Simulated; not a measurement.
In doubt: one-shot GW on d or f shells is unsure, so the values of those runs are not to be relied on.

Related calculations, starting from KBaCeBiO6 (F-43m).

The structure is cubic, space group F-43m (No. 216). Conventional cell: a = 8.728 Å, b = 8.728 Å, c = 8.728 Å, α = 90.00°, β = 90.00°, γ = 90.00°. Nearest to K lie 12 O at 3.09 Å. Ba has 12 O at 3.09 Å nearest. Nearest to Ce lie 6 O at 2.22 Å. Nearest to Bi lie 6 O at 2.14 Å. Nearest to O lie 1 Bi at 2.14 Å and 1 Ce at 2.22 Å and 2 Ba at 3.09 Å and 2 K at 3.09 Å. Farther neighbours and most contacts between anions are not listed.

```
K Ba Ce Bi O
1.0
     0.00000    4.36398    4.36398
     4.36398    0.00000    4.36398
     4.36398    4.36398    0.00000
K Ba Ce Bi O
1 1 1 1 6
Direct
  0.75000 0.75000 0.75000
  0.25000 0.25000 0.25000
  0.50000 0.50000 0.50000
  0.00000 0.00000 0.00000
  0.75466 0.24534 0.24534
  0.24534 0.75466 0.75466
  0.75466 0.75466 0.24534
  0.24534 0.24534 0.75466
  0.24534 0.75466 0.24534
  0.75466 0.24534 0.75466
```

The cell and positions are those that the Materials Project relaxed with its own functionals (PBE, PBE+U or r2SCAN), kept fixed. Spin-orbit coupling is left out unless a run names it.

Gaps on one mesh (2×2×2 mesh, 693 empty bands, screening to 150 eV, PAW set soft_1 files) as the start is changed. Program: an electronic-structure code.

```
          run  U (eV)  start gap (eV)  G0W0 gap (eV)
          PBE       0           1.565          2.714
PBE+U(Ce-f,5)       5           1.448          2.665
PBE+U(Ce-f,8)       8           1.377          2.623
```

**Question.** Fit the last column against U by a straight line and predict the withheld run, PBE+U(Ce-f,4) (U = 4). How good is the prediction?

Least squares: the means are x = 4.333 and y = 2.667 eV; Σ(x − x̄)(y − ȳ) = -0.3692 and Σ(x − x̄)² = 32.67, so the slope is -0.0113.

G0W0: 2.716 −0.01130 x eV, with an r.m.s. residual of 0.004 eV. It predicts 2.671 eV; the run gave 2.677 eV, a miss of +0.006 eV, 7 % of the range of the series. The prediction is good.

The slopes are -0.023 (start) and -0.011 (G0W0) eV per unit.

Limits: not at the basis limit; f levels unsure; no spin polarisation; f levels unsure; no spin-orbit coupling; coarse k mesh.

Wall times in the study that this comes from, which may hold more runs than are used here (G0W0, KBaCeBiO6, 10 atoms, k-mesh 2×2×2, cutoff 420 eV, 693 empty bands, screening cutoff 150 eV, contour deformation), all on 1 × NVIDIA H100 80GB HBM3 (shared by up to 6 runs) with 2 threads of AMD EPYC 7R13 (Zen 3), shared host:

| level | runs | wall time |
| --- | --- | --- |
| PBE | 1 | 15 s |
| PBE+U | 3 | 12 to 14 s each |

[Paths, hosts, dates, memory and timing lines, banners, echoed tables and standing remarks are left out of the program output.]

[Logs are printed without paths, hosts, clocks, repeated set-up lines and the standing remarks that a program may print on its own settings, such as how far it seeks lower states.]

[Runs of the session that timed out or met a known fault of the program may be left out.]

[Cells called generated may have been cut or substituted from an entry of the Crystallography Open Database or the Materials Project.]

[Hosts, paths, dates, database ids (printed as entryN), source tags and the programs' standing remarks are cut or masked in the printed files.]
